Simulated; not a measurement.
## Y in place of Zr at several sites of a frame of glassy nearly rigid 77ZrO2-23SiO2 (mol %) from 1800 K (90 atoms)

At which site of a frame of glassy nearly rigid 77ZrO2-23SiO2 (mol %) from 1800 K (90 atoms) does Y in place of Zr cost least, and what about the site decides it?

Calculated with an electronic-structure code; Kohn-Sham DFT, PBE, PAW (set soft_2), plane waves.

## Step 1: Starting point

The cell holds 90 atoms: 23 Zr, 7 Si and 60 O. Its edges and angles: a = 10.716 Å, b = 10.716 Å, c = 10.716 Å, α = 90.0°, β = 90.0°, γ = 90.0°. 90 atoms (23 Zr, 7 Si, 60 O) placed at random at 4.39 g/cm³, melted at 4000 K for 10 ps at fixed volume with the Morse and Coulomb pair potential with partial charges (Pedone, Malavasi, Menziani, Cormack and Segre, J. Phys. Chem. B 110, 11780 (2006)). Snapshot at the end of a hold of 10 ps at 1800 K and fixed volume.

What the set-up can't give: The network of bonds at the start is that of the classical potential that made the cell, and needn't be the one that DFT or experiment would give. Sampling is at Γ alone, for a cell whose shortest periodic width is 11 Å.

## Step 2: Single point at the start

A single point comes first, to see the forces before anything moves.

input.yaml reads:

```yaml
crystal:
  lattice:
    - [10.716, 0.0, 0.0]
    - [0.0, 10.716, 0.0]
    - [0.0, 0.0, 10.716]
  atoms:
    - { symbol: Zr, position: [0.1858, 0.81796, 0.3322] }
    - { symbol: Zr, position: [0.01229, 0.33872, 0.40934] }
    - { symbol: Zr, position: [0.25432, 0.6642, 0.64631] }
    - { symbol: Zr, position: [0.45949, 0.78465, 0.41998] }
    - { symbol: Zr, position: [0.12554, 0.10786, 0.22727] }
    - { symbol: Zr, position: [0.67132, 0.73114, 0.63706] }
    - { symbol: Zr, position: [0.45071, 0.73578, 0.85067] }
    - { symbol: Zr, position: [0.98048, 0.50038, 0.71602] }
    - { symbol: Zr, position: [0.96044, 0.87235, 0.75138] }
    - { symbol: Zr, position: [0.94662, 0.86967, 0.07435] }
    - { symbol: Zr, position: [0.66738, 0.98437, 0.86242] }
    - { symbol: Zr, position: [0.39845, 0.55251, 0.16414] }
    - { symbol: Zr, position: [0.45394, 0.98678, 0.11326] }
    - { symbol: Zr, position: [0.46058, 0.11748, 0.60805] }
    - { symbol: Zr, position: [0.84464, 0.17989, 0.66159] }
    - { symbol: Zr, position: [0.22602, 0.99638, 0.82261] }
    - { symbol: Zr, position: [0.86972, 0.73258, 0.3926] }
    - { symbol: Zr, position: [0.51466, 0.24516, 0.84664] }
    - { symbol: Zr, position: [0.08019, 0.56914, 0.13907] }
    - { symbol: Zr, position: [0.66261, 0.74061, 0.08243] }
    - { symbol: Zr, position: [0.99356, 0.24351, 0.95015] }
    - { symbol: Zr, position: [0.82023, 0.47927, 0.13452] }
    - { symbol: Zr, position: [0.71886, 0.9732, 0.37032] }
    - { symbol: Si, position: [0.43335, 0.38833, 0.53891] }
    - { symbol: Si, position: [0.2622, 0.47796, 0.88794] }
    - { symbol: Si, position: [0.13883, 0.05897, 0.55242] }
    - { symbol: Si, position: [0.69715, 0.52693, 0.85695] }
    - { symbol: Si, position: [0.70737, 0.42637, 0.43146] }
    - { symbol: Si, position: [0.36315, 0.25898, 0.30652] }
    - { symbol: Si, position: [0.84052, 0.16551, 0.17542] }
    - { symbol: O, position: [0.78242, 0.81491, 0.7563] }
    - { symbol: O, position: [0.03528, 0.17961, 0.56054] }
    - { symbol: O, position: [0.06252, 0.46494, 0.54869] }
    - { symbol: O, position: [0.8177, 0.28614, 0.0789] }
    - { symbol: O, position: [0.6483, 0.14086, 0.69626] }
    - { symbol: O, position: [0.91426, 0.31923, 0.77919] }
    - { symbol: O, position: [0.3551, 0.89837, 0.27926] }
    - { symbol: O, position: [0.56001, 0.86682, 0.97224] }
    - { symbol: O, position: [0.48198, 0.6927, 0.59284] }
    - { symbol: O, position: [0.96382, 0.48744, 0.29245] }
    - { symbol: O, position: [0.43958, 0.31014, 0.67] }
    - { symbol: O, position: [0.38314, 0.13347, 0.23382] }
    - { symbol: O, position: [0.68762, 0.79804, 0.45395] }
    - { symbol: O, position: [0.43452, 0.243, 0.45343] }
    - { symbol: O, position: [0.0501, 0.89852, 0.91328] }
    - { symbol: O, position: [0.95024, 0.67078, 0.05755] }
    - { symbol: O, position: [0.28593, 0.82122, 0.7808] }
    - { symbol: O, position: [0.86439, 0.90944, 0.2659] }
    - { symbol: O, position: [0.07969, 0.66058, 0.7298] }
    - { symbol: O, position: [0.54896, 0.8692, 0.72485] }
    - { symbol: O, position: [0.47726, 0.66188, 0.0347] }
    - { symbol: O, position: [0.13138, 0.44449, 0.83244] }
    - { symbol: O, position: [0.70876, 0.55167, 0.99217] }
    - { symbol: O, position: [0.91255, 0.07895, 0.07828] }
    - { symbol: O, position: [0.24364, 0.50844, 0.02617] }
    - { symbol: O, position: [0.86296, 0.03282, 0.80272] }
    - { symbol: O, position: [0.56929, 0.10552, 0.98003] }
    - { symbol: O, position: [0.60649, 0.87202, 0.21392] }
    - { symbol: O, position: [0.32932, 0.49139, 0.56994] }
    - { symbol: O, position: [0.76166, 0.5744, 0.46274] }
    - { symbol: O, position: [0.39691, 0.3903, 0.88266] }
    - { symbol: O, position: [0.81252, 0.54696, 0.74154] }
    - { symbol: O, position: [0.02976, 0.73108, 0.30156] }
    - { symbol: O, position: [0.14573, 0.21457, 0.08126] }
    - { symbol: O, position: [0.39208, 0.3928, 0.27197] }
    - { symbol: O, position: [0.11092, 0.92632, 0.17973] }
    - { symbol: O, position: [0.19084, 0.27368, 0.3229] }
    - { symbol: O, position: [0.23228, 0.64781, 0.22624] }
    - { symbol: O, position: [0.81809, 0.05658, 0.49263] }
    - { symbol: O, position: [0.49384, 0.63396, 0.30984] }
    - { symbol: O, position: [0.27346, 0.75266, 0.4856] }
    - { symbol: O, position: [0.13418, 0.00169, 0.40549] }
    - { symbol: O, position: [0.33842, 0.5935, 0.82317] }
    - { symbol: O, position: [0.82423, 0.34139, 0.51763] }
    - { symbol: O, position: [0.6968, 0.1313, 0.25067] }
    - { symbol: O, position: [0.78426, 0.87097, 0.99092] }
    - { symbol: O, position: [0.95451, 0.20346, 0.27164] }
    - { symbol: O, position: [0.75447, 0.64705, 0.21136] }
    - { symbol: O, position: [0.65802, 0.37787, 0.84186] }
    - { symbol: O, position: [0.72506, 0.39651, 0.29793] }
    - { symbol: O, position: [0.10015, 0.9717, 0.65501] }
    - { symbol: O, position: [0.90525, 0.80498, 0.55143] }
    - { symbol: O, position: [0.57183, 0.40988, 0.51002] }
    - { symbol: O, position: [0.53669, 0.9892, 0.47753] }
    - { symbol: O, position: [0.30184, 0.96828, 0.00542] }
    - { symbol: O, position: [0.98409, 0.43981, 0.05201] }
    - { symbol: O, position: [0.28109, 0.07755, 0.55894] }
    - { symbol: O, position: [0.59916, 0.6217, 0.81127] }
    - { symbol: O, position: [0.39924, 0.10625, 0.78965] }
    - { symbol: O, position: [0.12908, 0.1523, 0.83241] }
kpoints:
  mp_grid: { grid: [1, 1, 1] }
hamiltonian:
  xc: pbe
scf:
  occupations: { method: fermi_dirac, width: 0.025 }
output:
  forces: true
```

Run with:

```console
dft run input.yaml --threads 4 --pin off --max-ram 8192MiB --backend cpu --events-out ev --progress --plain --runs-dir out
```

Numbers of over 12 decimals in the logs are rounded to 6 here.

The program printed:

```text
[...]
Pseudopotentials: kind: paw
Pseudopotential: Zr, paw, valence charge 12, recommended cutoff 420 eV (normal), Zr.paw
Pseudopotential: Si, paw, valence charge 4, recommended cutoff 420 eV (normal), Si.paw
Pseudopotential: O, paw, valence charge 6, recommended cutoff 420 eV (normal), O.paw
[...]
Crystal: 90 atoms, lattice volume = 1230.547 Å³
Basis set: ecut = 420 eV, 23871 PW (Γ), exchange–correlation on 144×144×144 points (8 copies of the dense FFT grid, shifted against one another)
Bands: 422, of which v1, the nominal top of the filled ones, is band 332 counted from 1 (331 counted from 0)
Symmetry: 1 space group operations
Space group: P1 (ITA 1), of the structure as read, at distance tolerance 1.1e-4 Å
k-points: 1
[...]
Initial density: superposition of atomic densities (neutral atoms: chi_scale 0, normalization atom), corrected by the library's trained network
Initial wavefunctions: pseudopotential atomic-orbital guess
[...]
SCF iter   1: F=—  HF=-134839.357759 eV  |F-HF|=—  |Δ(HF+E_count)|=         —  Δρ=4.38e-3  dr2=2.48e-1  ethr=1.77e-3  ⟨swp⟩=6.0  Hψ=1590  notcnv=0  defer=53
preconditioner: auto → Resta (q_TF=auto, 2.462 Å⁻¹)  ε∞=3.9  [insulator: Δε(μ)=2.601 eV  Ē_g=15.500 eV  σ=0.025 eV  W_gap=1.00  n_scr=304 (ndim 8)  ℏωp=26.3 eV  f_vac=0.089  D(μ)=0.00/eV (n_scr^D=0)  ε∞_Penn≈3.9]
SCF iter   2: F=—  HF=-134839.326223 eV  |F-HF|=—  |Δ(HF+E_count)|=   3.15e-2  Δρ=2.41e-3  dr2=4.59e-2  ethr=3.74e-5  ⟨swp⟩=2.0  Hψ=678  notcnv=0  defer=84
SCF iter   3: F=—  HF=-134839.326208 eV  |F-HF|=—  |Δ(HF+E_count)|=   1.49e-5  Δρ=1.11e-3  dr2=1.46e-2  ethr=6.91e-6  ⟨swp⟩=2.0  Hψ=533  notcnv=0  defer=47
automatic band count: iteration 3 solves 385 bands in place of 422: the levels show a gap, and the empty bands left out lie too high to hold charge; the band table lists the bands solved (type scf.n_extra_bands for more)
SCF iter   4: F=—  HF=-134839.328225 eV  |F-HF|=—  |Δ(HF+E_count)|=   2.02e-3  Δρ=3.61e-4  dr2=1.70e-3  ethr=2.20e-6  ⟨swp⟩=2.0  Hψ=524  notcnv=0  defer=47
SCF iter   5: F=—  HF=-134839.328527 eV  |F-HF|=—  |Δ(HF+E_count)|=   3.02e-4  Δρ=1.99e-4  dr2=4.81e-4  ethr=2.56e-7  ⟨swp⟩=2.0  Hψ=530  notcnv=0  defer=47
[...]
SCF iter  10: F=—  HF=-134839.331861 eV  |F-HF|=—  |Δ(HF+E_count)|=   3.71e-7  Δρ=3.31e-6  dr2=1.57e-7  ethr=1.45e-10  ⟨swp⟩=2.0  Hψ=575  notcnv=0  defer=47
SCF iter  11: F=-134839.331861 eV  HF=-134839.331861 eV  |F-HF|=1.19e-8  |Δ(HF+E_count)|=   1.25e-7  Δρ=1.43e-6  dr2=3.05e-8  ethr=1.51e-11  ⟨swp⟩=4.0  Hψ=1142  notcnv=0
SCF 1 converged in 11 iterations: F = -134839.331861 eV  dr2 = 3.05e-8
[...]
SCF converged after 11 iterations
Free energy (F): -134839.331861 eV
Harris-Foulkes:  -134839.331861 eV  (|F-HF|=1.19e-8)
Internal energy: -134839.331861 eV  (E = F + TS)
E sigma→0 (E₀):  -134839.331861 eV
Fermi energy:    8.820882 eV
--- Per-component energies (eV) ---
[...]
Σ components = -134839.331861   (vs F -134839.331861, Δ=0.00e0)
--- Forces (eV/Å), atoms counted from 1 ---
  atom   1  Zr    -0.39765614     2.13996197    -2.18922419
  atom   2  Zr    -0.00126258     1.28023136     2.02722177
  atom   3  Zr     0.26219609    -1.95730107     0.75680397
  atom   4  Zr     2.85880932     0.77372887    -0.79847975
[...]
atom  90  O     -1.54820523     0.09987867     1.22152950
  max |Σ_I F_I| component: 5.56e-5 eV/Å
```

The job ended after 9.1 s (4 threads of AMD EPYC 9R14 (Zen 4), shared host; peak memory 1.8 GiB; 31 s of CPU time).

Reading the cycles: dr2 is the Hartree energy of the density residual (eV), the measure of convergence; HF is the Harris–Foulkes estimate of the energy, which meets the free energy F at convergence.

The r.m.s. force at the start is 1.9 eV/Å.

## Step 3: Relaxation

With the cell held, the atoms are moved downhill towards a nearby minimum.

input.yaml reads:

```yaml
crystal:
  lattice:
    - [10.716, 0.0, 0.0]
    - [0.0, 10.716, 0.0]
    - [0.0, 0.0, 10.716]
  atoms:
    [... the 90 atom lines of step 2 ...]
kpoints:
  mp_grid: { grid: [1, 1, 1] }
hamiltonian:
  xc: pbe
scf:
  occupations: { method: fermi_dirac, width: 0.025 }
output:
  forces: true
relax:
  f_tol: 0.05
  max_steps: 120
```

The program printed:

```text
[...]
Crystal: 90 atoms, lattice volume = 1230.547 Å³
Basis set: ecut = 420 eV, 23871 PW (Γ), exchange–correlation on 144×144×144 points (8 copies of the dense FFT grid, shifted against one another)
Bands: 422, of which v1, the nominal top of the filled ones, is band 332 counted from 1 (331 counted from 0)
Symmetry: 1 space group operations
[...]
k-points: 1
[...]
SCF iter   1: F=—  HF=-134839.357760 eV  |F-HF|=—  |Δ(HF+E_count)|=         —  Δρ=4.38e-3  dr2=2.48e-1  ethr=1.77e-3  ⟨swp⟩=6.0  Hψ=1590  notcnv=0  defer=53
[...]
SCF iter   6: F=—  HF=-134839.331799 eV  |F-HF|=—  |Δ(HF+E_count)|=   1.14e-4  Δρ=6.46e-5  dr2=5.46e-5  ethr=7.28e-8  ⟨swp⟩=2.0  Hψ=533  notcnv=0  defer=84
SCF iter   7: F=-134839.331850 eV  HF=-134839.331852 eV  |F-HF|=2.28e-6  |Δ(HF+E_count)|=   5.31e-5  Δρ=4.03e-5  dr2=1.99e-5  ethr=8.22e-9  ⟨swp⟩=4.0  Hψ=1091  notcnv=0
SCF 1 converged in 7 iterations: F = -134839.331850 eV  dr2 = 1.99e-5
[...]
relax step   1: F+E_penalty+E_count = -134839.33184995 eV  Δ(F+E_penalty+E_count) = +0.000e0 eV  max|allowed force component| = 7.860e0 eV/Å  Δτ_max = 0.0000 Å  (7 SCF iters, dr2 threshold 6.25e-5 eV, accepted)
[...]
relax step   2: F+E_penalty+E_count = -134850.09581362 eV  Δ(F+E_penalty+E_count) = -1.076e1 eV  max|allowed force component| = 4.624e0 eV/Å  Δτ_max = 0.1949 Å  (8 SCF iters, dr2 threshold 1.00e-4 eV, accepted)
[...]
relax step   3: F+E_penalty+E_count = -134854.05517775 eV  Δ(F+E_penalty+E_count) = -3.959e0 eV  max|allowed force component| = 2.302e0 eV/Å  Δτ_max = 0.2000 Å  (8 SCF iters, dr2 threshold 1.00e-4 eV, accepted)
relax step   4: F+E_penalty+E_count = -134856.06873837 eV  Δ(F+E_penalty+E_count) = -2.014e0 eV  max|allowed force component| = 5.363e-1 eV/Å  Δτ_max = 0.1975 Å  (8 SCF iters, dr2 threshold 1.00e-4 eV, accepted)
relax step   5: F+E_penalty+E_count = -134856.61038037 eV  Δ(F+E_penalty+E_count) = -5.416e-1 eV  max|allowed force component| = 3.774e-1 eV/Å  Δτ_max = 0.2000 Å  (8 SCF iters, dr2 threshold 1.80e-5 eV, accepted)
relax step   6: F+E_penalty+E_count = -134856.85834565 eV  Δ(F+E_penalty+E_count) = -2.480e-1 eV  max|allowed force component| = 3.456e-1 eV/Å  Δτ_max = 0.2000 Å  (8 SCF iters, dr2 threshold 8.90e-6 eV, accepted)
relax step   7: F+E_penalty+E_count = -134857.00308779 eV  Δ(F+E_penalty+E_count) = -1.447e-1 eV  max|allowed force component| = 2.474e-1 eV/Å  Δτ_max = 0.2000 Å  (7 SCF iters, dr2 threshold 5.91e-5 eV, accepted)
relax step   8: F+E_penalty+E_count = -134857.11086202 eV  Δ(F+E_penalty+E_count) = -1.078e-1 eV  max|allowed force component| = 2.566e-1 eV/Å  Δτ_max = 0.1902 Å  (7 SCF iters, dr2 threshold 3.14e-5 eV, accepted)
relax step   9: F+E_penalty+E_count = -134857.26009649 eV  Δ(F+E_penalty+E_count) = -1.492e-1 eV  max|allowed force component| = 2.311e-1 eV/Å  Δτ_max = 0.2000 Å  (7 SCF iters, dr2 threshold 3.37e-5 eV, accepted)
relax step  10: F+E_penalty+E_count = -134857.31952690 eV  Δ(F+E_penalty+E_count) = -5.943e-2 eV  max|allowed force component| = 3.267e-1 eV/Å  Δτ_max = 0.1966 Å  (6 SCF iters, dr2 threshold 4.33e-5 eV, accepted)
relax step  11: F+E_penalty+E_count = -134857.35748864 eV  Δ(F+E_penalty+E_count) = -3.796e-2 eV  max|allowed force component| = 1.513e-1 eV/Å  Δτ_max = 0.1398 Å  (6 SCF iters, dr2 threshold 8.66e-5 eV, accepted)
relax step  12: F+E_penalty+E_count = -134857.36676828 eV  Δ(F+E_penalty+E_count) = -9.280e-3 eV  max|allowed force component| = 1.002e-1 eV/Å  Δτ_max = 0.0637 Å  (6 SCF iters, dr2 threshold 4.92e-6 eV, accepted)
[...]
relax step  13: F+E_penalty+E_count = -134857.36941646 eV  Δ(F+E_penalty+E_count) = -2.648e-3 eV  max|allowed force component| = 3.095e-2 eV/Å  Δτ_max = 0.0287 Å  (8 SCF iters, accepted)
SCF converged after 8 iterations
Free energy (F): -134857.369416 eV
[...]
Internal energy: -134857.369416 eV  (E = F + TS)
E sigma→0 (E₀):  -134857.369416 eV
Fermi energy:    8.659671 eV
[...]
Σ components = -134857.369416   (vs F -134857.369416, Δ=0.00e0)
--- Forces (eV/Å), atoms counted from 1 ---
  atom   1  Zr     0.00438524    -0.00917423    -0.00690742
  atom   2  Zr    -0.00522347    -0.00924317    -0.03094621
  atom   3  Zr     0.00983142     0.00015219    -0.01117007
  atom   4  Zr    -0.01204790    -0.00273036    -0.01855508
[...]
atom  90  O      0.01151667    -0.01344020    -0.00935453
  max |Σ_I F_I| component: 9.67e-5 eV/Å
--- Relaxed structure (13 steps of the walk, 13 accepted, 0 SCFs on fresh bases) ---
  F+E_penalty+E_count = -134857.36941646 eV   max|allowed force component| = 3.095e-2 eV/Å
  atoms:
    - { symbol: Zr, position: [0.181762, 0.827315, 0.319310] }
    - { symbol: Zr, position: [-0.00605772, 0.335099, 0.420423] }
    - { symbol: Zr, position: [0.297146, 0.660789, 0.627770] }
    - { symbol: Zr, position: [0.471900, 0.801095, 0.404135] }
[...]
- { symbol: O, position: [0.124940, 0.141919, 0.862504] }
```

It took 78 s on 4 threads; peak memory 1.8 GiB; 4.8 min of CPU time.

The relaxation converged after 13 steps, 18.0 eV below its start, with a largest force component of 0.031 eV/Å.

(Part 1 of 4 ends here.)

[Logs are printed without paths, hosts, clocks, repeated set-up lines and the standing remarks that a program may print on its own settings, such as how far it seeks lower states.]

[Hosts, paths, dates, database ids (printed as entryN), source tags and the programs' standing remarks are cut or masked in the printed files.]
